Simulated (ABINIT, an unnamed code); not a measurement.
An input for ABINIT 10.8.3 (AgBr (Bromargyrite)):

```
acell 3*1.0 Angstrom
rprim 
  0.000000000000 2.887250000000 2.887250000000
  2.887250000000 0.000000000000 2.887250000000
  2.887250000000 2.887250000000 0.000000000000
ntypat 2
znucl 47 35
natom 2
typat 1 2
xred 
  0.000000000000 0.000000000000 0.000000000000
  0.500000000000 0.500000000000 0.500000000000
pp_dirpath "pseudos"
pseudos "Ag.upf, Br.upf"
ecut 37
ngkpt 6 6 6
nshiftk 1
shiftk 0.11 0.21 0.31
kptopt 3
chksymbreak 0
istwfk *1
occopt 1
irdwfk 1
optdriver 99
bs_calctype 1
mbpt_sciss 0.926 eV
bs_loband 6
nband 15
bs_exchange_term 1
bs_coulomb_term 21
bs_coupling 0
bs_algorithm 2
bs_freq_mesh 0 10 0.1 eV
zcut 0.15 eV
ecuteps 3
ecutwfn 18.5
inclvkb 2
mdf_epsinf 6.06
irdden 1
bs_haydock_niter 300
bs_haydock_tol -0.02 0
indata_prefix "in"
outdata_prefix "out"
tmpdata_prefix "tmp"
```

```sh
OMP_NUM_THREADS=1 mpirun -n 8 abinit run.abi > log
```

How long will it take on 8 MPI ranks of Arm Neoverse V2, shared host, and how much memory?

It took 3 min; on shared hardware allow 89 s to 5.9 min. Peak host memory was 4.1 GiB.

The kernel grows as the square of the matrix size, and full diagonalisation as its cube.

[Paths, hosts, dates, memory and timing lines, banners, echoed tables and standing remarks are left out of the program output.]

[Logs are printed without paths, hosts, clocks, repeated set-up lines and the standing remarks that a program may print on its own settings, such as how far it seeks lower states.]

[Runs of the session that timed out or met a known fault of the program may be left out.]

[Hosts, paths, dates, database ids (printed as entryN), source tags and the programs' standing remarks are cut or masked in the printed files.]

[G0W0 gaps are taken among the corrected bands and points alone; a level outside them can change the order at an edge.]

[Where the unnamed code stands beside ABINIT at settings called matched, ABINIT's density can come from a denser mesh and the files from another edition; pairs whose starting gaps differed by over 0.03 eV were left out, so agreement reads better than it is.]
